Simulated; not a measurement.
**LiF (Fm-3m): Li_i (8-fold void), q = +1**

One charge state (+1) of a self-interstitial in LiF (Fm-3m), run in a cell of 54 host atoms with 1 Li put in.

Method: plane-wave PAW DFT, PBEsol and HSE06; relaxation and single points of a defect supercell at fixed charge in a uniform background.

## 1. Set-up

The cell holds 55 atoms: 28 Li and 27 F. Its edges and angles: a = 8.499 Å, b = 8.499 Å, c = 8.499 Å, α = 60.0°, β = 60.0°, γ = 60.0°. It derives from LiF (space group Fm-3m). Nearest the centre at fractional (0.083, 0.750, 0.750): Li55 at 0.00 Å, Li17 at 1.73 Å, F54 at 1.73 Å, F16 at 1.73 Å, F12 at 1.73 Å, Li5 at 1.73 Å, Li13 at 1.73 Å, Li35 at 1.73 Å. The cell carries charge +1.

As a file:

```xyz
55
Lattice="0.0000 6.0099 6.0099 6.0099 0.0000 6.0099 6.0099 6.0099 0.0000" Properties=species:S:1:pos:R:3 pbc="T T T"
Li    0.0000    0.0000    0.0000
F     2.0033    2.0033    2.0033
Li    2.0033    2.0033    0.0000
F     4.0066    4.0066    2.0033
Li    4.0066    4.0066    0.0000
F     6.0099    6.0099    2.0033
Li    2.0033    0.0000    2.0033
F     4.0066    2.0033    4.0066
Li    4.0066    2.0033    2.0033
F     6.0099    4.0066    4.0066
Li    6.0099    4.0066    2.0033
F     8.0132    6.0099    4.0066
Li    4.0066    0.0000    4.0066
F     6.0099    2.0033    6.0099
Li    6.0099    2.0033    4.0066
F     8.0132    4.0066    6.0099
Li    8.0132    4.0066    4.0066
F    10.0165    6.0099    6.0099
Li    0.0000    2.0033    2.0033
F     2.0033    4.0066    4.0066
Li    2.0033    4.0066    2.0033
F     4.0066    6.0099    4.0066
Li    4.0066    6.0099    2.0033
F     6.0099    8.0132    4.0066
Li    2.0033    2.0033    4.0066
F     4.0066    4.0066    6.0099
Li    4.0066    4.0066    4.0066
F     6.0099    6.0099    6.0099
Li    6.0099    6.0099    4.0066
F     8.0132    8.0132    6.0099
Li    4.0066    2.0033    6.0099
F     6.0099    4.0066    8.0132
Li    6.0099    4.0066    6.0099
F     8.0132    6.0099    8.0132
Li    8.0132    6.0099    6.0099
F    10.0165    8.0132    8.0132
Li    0.0000    4.0066    4.0066
F     2.0033    6.0099    6.0099
Li    2.0033    6.0099    4.0066
F     4.0066    8.0132    6.0099
Li    4.0066    8.0132    4.0066
F     6.0099   10.0165    6.0099
Li    2.0033    4.0066    6.0099
F     4.0066    6.0099    8.0132
Li    4.0066    6.0099    6.0099
F     6.0099    8.0132    8.0132
Li    6.0099    8.0132    6.0099
F     8.0132   10.0165    8.0132
Li    4.0066    4.0066    8.0132
F     6.0099    6.0099   10.0165
Li    6.0099    6.0099    8.0132
F     8.0132    8.0132   10.0165
Li    8.0132    8.0132    8.0132
F    10.0165   10.0165   10.0165
Li    9.0148    5.0082    5.0082
```

Known beforehand: the electronic dielectric constant, 2.09, and the static one, 9.46, from a response run on this crystal (DFPT, PBEsol) at that run's own cell.

The cell's shortest repeat is 8.5 Å.

## 2. Geometry, PBEsol

Each atom starts 0.05 Å or so off its site in a random direction: a symmetric start keeps its symmetry, and would miss off-centre moves and Jahn–Teller distortions. Forces are taken at one point at (¼, ¼, ¼). The cell holds 1 electron fewer than the neutral one, with a uniform background that keeps it neutral on the whole.

File qp1.relax/input.yaml:

```yaml
crystal:
  lattice:
    - [0.0, 2.00329385, 2.00329385]
    - [2.00329385, 0.0, 2.00329385]
    - [2.00329385, 2.00329385, 0.0]
  atoms:
    - { symbol: Li, position: [0.0, 0.0, 0.0] }
    - { symbol: F, position: [0.5, 0.5, 0.5] }
  supercell: [3, 3, 3]
  defects: [{ interstitial: { symbol: Li, position: [0.083333, 0.75, 0.75] } }]
total_charge: 1
basis:
  ecutwfc: 420
  xc_grid: 2
hamiltonian:
  xc: pbesol
  pseudopotentials: { kind: paw, paw: { folder: soft_1 }, xc_functional: pbe }
kpoints:
  mp_grid: { grid: [1, 1, 1], shift: [0.25, 0.25, 0.25] }
scf:
  occupations: { method: fixed }
  max_iter: 60
output:
  forces: true
  charged_corrections:
    epsilon: 2.09
    static_epsilon: 9.46
    defect_position: [0.083333, 0.75, 0.75]
relax:
  f_tol: 0.02
  max_steps: 60
  random_displacement: { amplitude: 0.05, seed: 2154 }
checkpoint:
  write: "../qp1.relax.run"
  compress: false
  write_wavefunctions: true
  write_every: 100000
```

Started as:

```bash
> dft run input.yaml --threads 4 --pin off --max-ram 14131MiB --backend cpu --events-out ev --progress --plain --runs-dir out
```

Numbers of over 12 decimals in the logs are rounded to 6 here.

The program printed:

```text
[... repeated set-up lines and file paths are left out, and long positions are rounded to six places ...]
Engine: dft, aarch64-unknown-linux-gnu
Pseudopotentials: kind: paw
Pseudopotential: Li, paw, valence charge 3, recommended cutoff 420 eV (normal), soft_1/Li.paw
Pseudopotential: F, paw, valence charge 7, recommended cutoff 420 eV (normal), soft_1/F.paw
Functional definition: PBEsol
  exchange = pbesol_x
  correlation = pbesol_c
Crystal: 55 atoms, lattice volume = 434.138 Å³
Basis set: ecut = 420 eV, 8441 PW (Γ), exchange–correlation on 120×120×120 points (8 copies of the dense FFT grid, shifted against one another)
Bands: 191, of which v1, the nominal top of the filled ones, is band 136 counted from 1 (135 counted from 0)
Symmetry: 1 space group operations
k-points: 1
Non-local potential: Li, projectors of the file, l = 0: 3, l = 1: 2, l = 2: 1
Non-local potential: F, projectors of the file, l = 0: 2, l = 1: 2, l = 2: 1
PAW form: soft (Blöchl's): semilocal exchange-correlation on the pseudo side does not see the compensation charge
PAW frozen core: F, regenerated for the run's functional, and the local potential with it (the file was generated under x = pbe(κ = 0.804, μ = 0.219515), c = pbe(β = 0.066725))
PAW one-centre angular grid: Li, 110 points (default); XC on 64 Gauss nodes
PAW one-centre angular grid: F, 110 points (default); XC on 64 Gauss nodes
Initial density: superposition of atomic densities (chi_scale 0.1, normalization cell, long waves kept (reshape's long-wave potential 0.26 eV rms))
Initial wavefunctions: pseudopotential atomic-orbital guess
Functional: x = pbesol(κ = 0.804, μ = 0.123457), c = pbesol(β = 0.046)
SCF iter   1: F=—  HF=-27380.737919 eV  |F-HF|=—  |Δ(HF+E_count)|=         —  Δρ=6.43e-2  dr2=1.11e1  ethr=3.10e-3  ⟨swp⟩=4.0  Hψ=661  notcnv=0  defer=51
preconditioner: auto → Resta (q_TF=auto, 2.524 Å⁻¹)  ε∞=2.8  [insulator: Δε(μ)=7.725 eV  Ē_g=19.617 eV  n_scr=112 (ndim 8)  ℏωp=26.2 eV  f_vac=0.000  ε∞_Penn≈2.8]
SCF iter   2: F=—  HF=-27381.840384 eV  |F-HF|=—  |Δ(HF+E_count)|=    1.10e0  Δρ=3.56e-2  dr2=3.27e0  ethr=3.10e-3  ⟨swp⟩=2.0  Hψ=283  notcnv=0  defer=49
SCF iter   3: F=—  HF=-27382.685156 eV  |F-HF|=—  |Δ(HF+E_count)|=   8.45e-1  Δρ=1.63e-2  dr2=6.28e-1  ethr=1.20e-3  ⟨swp⟩=3.0  Hψ=260  notcnv=0  defer=53
SCF iter   4: F=—  HF=-27382.570507 eV  |F-HF|=—  |Δ(HF+E_count)|=   1.15e-1  Δρ=2.13e-3  dr2=1.02e-2  ethr=2.31e-4  ⟨swp⟩=2.0  Hψ=282  notcnv=0  defer=53
SCF iter   5: F=—  HF=-27382.585398 eV  |F-HF|=—  |Δ(HF+E_count)|=   1.49e-2  Δρ=4.44e-4  dr2=5.06e-4  ethr=3.75e-6  ⟨swp⟩=2.0  Hψ=283  notcnv=0  defer=53
SCF iter   6: F=—  HF=-27382.585930 eV  |F-HF|=—  |Δ(HF+E_count)|=   5.33e-4  Δρ=2.62e-4  dr2=1.60e-4  ethr=1.86e-7  ⟨swp⟩=2.0  Hψ=252  notcnv=0  defer=52
SCF iter   7: F=-27382.585911 eV  HF=-27382.585904 eV  |F-HF|=6.23e-6  |Δ(HF+E_count)|=   2.61e-5  Δρ=3.68e-5  dr2=2.93e-6  ethr=3.68e-9  ⟨swp⟩=2.0  Hψ=580  notcnv=0
SCF 1 converged in 7 iterations: F = -27382.585911 eV  dr2 = 2.93e-6
  greatest PAW one-centre occupation: 1.001 electrons in one spin orbital (limit 2), on the Li atom at site 54 (counted from 0), in its partial waves of l = 0
relax step   1: F+E_penalty+E_count = -27382.58591051 eV  Δ(F+E_penalty+E_count) = +0.000e0 eV  max|allowed force component| = 2.082e0 eV/Å  Δτ_max = 0.0000 Å  (7 SCF iters, dr2 threshold 1.00e-5 eV, accepted)
[... the SCF cycles and remarks between the steps are left out from here to the last step ...]
relax step   2: F+E_penalty+E_count = -27383.81879523 eV  Δ(F+E_penalty+E_count) = -1.233e0 eV  max|allowed force component| = 1.504e0 eV/Å  Δτ_max = 0.0837 Å  (5 SCF iters, dr2 threshold 1.00e-4 eV, accepted)
relax step   3: F+E_penalty+E_count = -27385.03727999 eV  Δ(F+E_penalty+E_count) = -1.218e0 eV  max|allowed force component| = 5.059e-1 eV/Å  Δτ_max = 0.2000 Å  (6 SCF iters, dr2 threshold 1.00e-4 eV, accepted)
relax step   4: F+E_penalty+E_count = -27385.22862719 eV  Δ(F+E_penalty+E_count) = -1.913e-1 eV  max|allowed force component| = 2.049e-2 eV/Å  Δτ_max = 0.1295 Å  (6 SCF iters, dr2 threshold 2.90e-5 eV, accepted)
relax step   5: F+E_penalty+E_count = -27385.22862862 eV  Δ(F+E_penalty+E_count) = -1.428e-6 eV  max|allowed force component| = 2.071e-2 eV/Å  Δτ_max = 0.0000 Å  (4 SCF iters, accepted)
SCF iter   1: F=—  HF=-27385.228636 eV  |F-HF|=—  |Δ(HF+E_count)|=         —  Δρ=6.37e-4  dr2=7.48e-4  ethr=4.10e-6  ⟨swp⟩=4.0  Hψ=334  notcnv=0  defer=53
SCF iter   2: F=—  HF=-27385.228848 eV  |F-HF|=—  |Δ(HF+E_count)|=   2.12e-4  Δρ=3.35e-4  dr2=2.19e-4  ethr=2.75e-7  ⟨swp⟩=1.0  Hψ=199  notcnv=0  defer=51
SCF iter   3: F=—  HF=-27385.228933 eV  |F-HF|=—  |Δ(HF+E_count)|=   8.50e-5  Δρ=1.21e-4  dr2=3.72e-5  ethr=8.04e-8  ⟨swp⟩=2.0  Hψ=271  notcnv=0  defer=46
SCF iter   4: F=—  HF=-27385.229141 eV  |F-HF|=—  |Δ(HF+E_count)|=   2.08e-4  Δρ=1.84e-5  dr2=7.47e-7  ethr=1.37e-8  ⟨swp⟩=2.0  Hψ=251  notcnv=0  defer=46
SCF iter   5: F=-27385.229142 eV  HF=-27385.229142 eV  |F-HF|=2.55e-8  |Δ(HF+E_count)|=   6.29e-7  Δρ=5.18e-6  dr2=6.65e-8  ethr=3.68e-11  ⟨swp⟩=4.0  Hψ=487  notcnv=0
SCF 6 converged in 5 iterations: F = -27385.229142 eV  dr2 = 6.65e-8
relax step   6: F+E_penalty+E_count = -27385.22914189 eV  Δ(F+E_penalty+E_count) = -5.133e-4 eV  max|allowed force component| = 6.544e-3 eV/Å  Δτ_max = 0.0092 Å  (5 SCF iters, accepted)
NSCF: frozen V_eff on 1 k-points
the band table was solved once a step of the walk had ended and its energy, with any forces and stress, was formed, with the checks that follow a solve (913 applications of the Hamiltonian). They found nothing against the state; [...]
SCF converged after 5 iterations
Free energy (F): -27385.229142 eV
Harris-Foulkes:  -27385.229142 eV  (|F-HF|=2.55e-8)
Internal energy: -27385.229142 eV  (E = F + TS)
E sigma→0 (E₀):  -27385.229142 eV
Fermi energy:    1.126245 eV
--- Per-component energies (eV) ---
  E_band       = -3190.622577
  E_kinetic    = 5839.746354
  E_local      = -17555.267092  (includes V_loc(G=0)·N_el)
  E_nonlocal   = 1821.602888
  E_hartree    = 6066.864216
  E_xc         = -2321.890315
  E_vxc        = -2999.636126  (∫ρ·V_xc dr)
  E_paw        = -5987.904809  (= ΣΔE_a)
  E_vpaw       = -2430.800688  (= ΣTr[D̂ρ^β])
  E_aug_tail   = 0.026522  (compensation charges beyond the density's cutoff)
  E_ewald      = -15249.552858
  E_core_change = 1.145952  (= ΣΔE_core)
  E_smearing   = -0.000000  (= −TS)
  E_closure    = -0.000000  (closes the sum)
  E_deformation_potential = 16.159297  (in the stress; not in F)
  Σ components = -27385.229142   (vs F -27385.229142, Δ=0.00e0)
--- Forces (eV/Å), atoms counted from 1 ---
  atom   1  Li     0.00071814    -0.00016443     0.00036338
  atom   2  F     -0.00002310    -0.00003269     0.00008646
  [... 2 atoms left out ...]
  atom   5  Li    -0.00044639     0.00029846    -0.00015800
  [... 6 atoms left out ...]
  atom  12  F     -0.00282805     0.00156857    -0.00300589
  atom  13  Li    -0.00012522    -0.00023592    -0.00001184
  [... 2 atoms left out ...]
  atom  16  F     -0.00361148    -0.00170445     0.00235140
  atom  17  Li    -0.00046298    -0.00055688    -0.00032588
  atom  18  F     -0.00350575    -0.00282019    -0.00188094
  [... 16 atoms left out ...]
  atom  35  Li     0.00037923    -0.00049633    -0.00011662
  [... 12 atoms left out ...]
  atom  48  F      0.00027771    -0.00034116    -0.00021446
  [... 5 atoms left out ...]
  atom  54  F     -0.00102564     0.00102793     0.00051749
  atom  55  Li     0.00654495     0.00210292     0.00325553
  max |Σ_I F_I| component: 5.65e-5 eV/Å
--- Charged-cell corrections in eV (Makov–Payne, q = +1.000 e, ε = 9.460) ---
  F (periodic)     = -27385.229142  (uncorrected; the corrections below are reported, never added to it)
  E_corr1          = +0.290309  (monopole, q²α_M/2εL)
  F Makov-Payne    = -27384.938833  (F + E_corr1; no measured alignment; for a localised charge, not one spread in a band: unchecked)
  no potential alignment in this run, which stands beside a crystal: run the host's input off dft write-host-input, and read the two finished runs by dft place-levels (neither reads a slab, a wire or a sheet, whose cell leaves a vacuum)
--- Band table (eV) ---
  k-point 0: bands = ["-39.5932", "-39.3793", "-39.3719", "-39.3716", [... 183 left out ...] "18.4442", "18.4898", "18.4903", "18.9945"]
--- Relaxed structure (6 steps of the walk, 6 accepted, 0 SCFs on fresh bases) ---
  F+E_penalty+E_count = -27385.22914189 eV   max|allowed force component| = 6.544e-3 eV/Å
  atoms:
    - { symbol: Li, position: [-0.001352, 0.002399, 0.003053] }
    - { symbol: F, position: [0.165543, 0.167195, 0.167830] }
    [... 2 atoms left out ...]
    - { symbol: Li, position: [-0.018093, 0.052773, 0.649951] }
    [... 6 atoms left out ...]
    - { symbol: F, position: [0.165906, 0.500555, 0.833996] }
    - { symbol: Li, position: [-0.018078, 0.649364, 0.053420] }
    [... 2 atoms left out ...]
    - { symbol: F, position: [0.165754, 0.833423, 0.501231] }
    - { symbol: Li, position: [-0.018556, 0.648936, 0.649513] }
    - { symbol: F, position: [0.165584, 0.833147, 0.833873] }
    [... 16 atoms left out ...]
    - { symbol: Li, position: [0.385228, 0.649343, 0.650029] }
    [... 12 atoms left out ...]
    - { symbol: F, position: [0.831266, 0.498711, 0.834323] }
    [... 5 atoms left out ...]
    - { symbol: F, position: [0.832881, 0.833422, 0.834024] }
    - { symbol: Li, position: [0.082253, 0.749832, 0.750524] }
```

Elapsed: 20 s, on 4 threads of Arm Neoverse V1, shared host; peak memory 0.79 GiB; 75 s of CPU time.

Relaxation path:

```csv
step,energy less that of the first step (eV),largest force component (eV/Å)
1,0.0000,2.0824
2,-1.2329,1.5043
3,-2.4514,0.5059
4,-2.6427,0.0205
5,-2.6427,0.0207
6,-2.6432,0.0065
```

The atoms that moved most (Å, from the sites as typed, ahead of the random displacement, the mean shift of all atoms taken out):

| atom | dx | dy | dz | length |
| --- | --- | --- | --- | --- |
| Li17 | -0.215 | -0.215 | -0.215 | 0.372 |
| Li13 | 0.212 | 0.212 | -0.209 | 0.366 |
| Li5 | 0.212 | -0.209 | 0.212 | 0.365 |
| Li35 | -0.209 | 0.212 | 0.211 | 0.365 |
| Li25 | -0.010 | 0.028 | -0.010 | 0.031 |
| Li23 | 0.010 | 0.010 | 0.028 | 0.031 |
| Li37 | 0.028 | -0.010 | -0.010 | 0.031 |
| Li21 | -0.010 | -0.010 | 0.028 | 0.031 |

The largest force component ends at 0.0065 eV/Å, within the tolerance of 0.02 eV/Å. The energy fell by 2.64 eV, counted from the randomly displaced start.

Neighbours of Li55 at the end:

| atom | distance (Å) |
| --- | --- |
| F12 | 1.730 |
| F16 | 1.730 |
| F54 | 1.731 |
| F18 | 1.735 |
| Li17 | 2.101 |
| Li13 | 2.102 |
| Li5 | 2.102 |
| Li35 | 2.103 |

[end of part 1 of 2]

[Logs are printed without paths, hosts, clocks, repeated set-up lines and the standing remarks that a program may print on its own settings, such as how far it seeks lower states.]

[Hosts, paths, dates, database ids (printed as entryN), source tags and the programs' standing remarks are cut or masked in the printed files.]

[A defect's name tells the site on which it was built; relaxed atoms can leave that site.]

[For some hosts the program warned that the k-mesh of the response run may be too coarse for force constants and the static dielectric constant; such warnings are not shown here.]
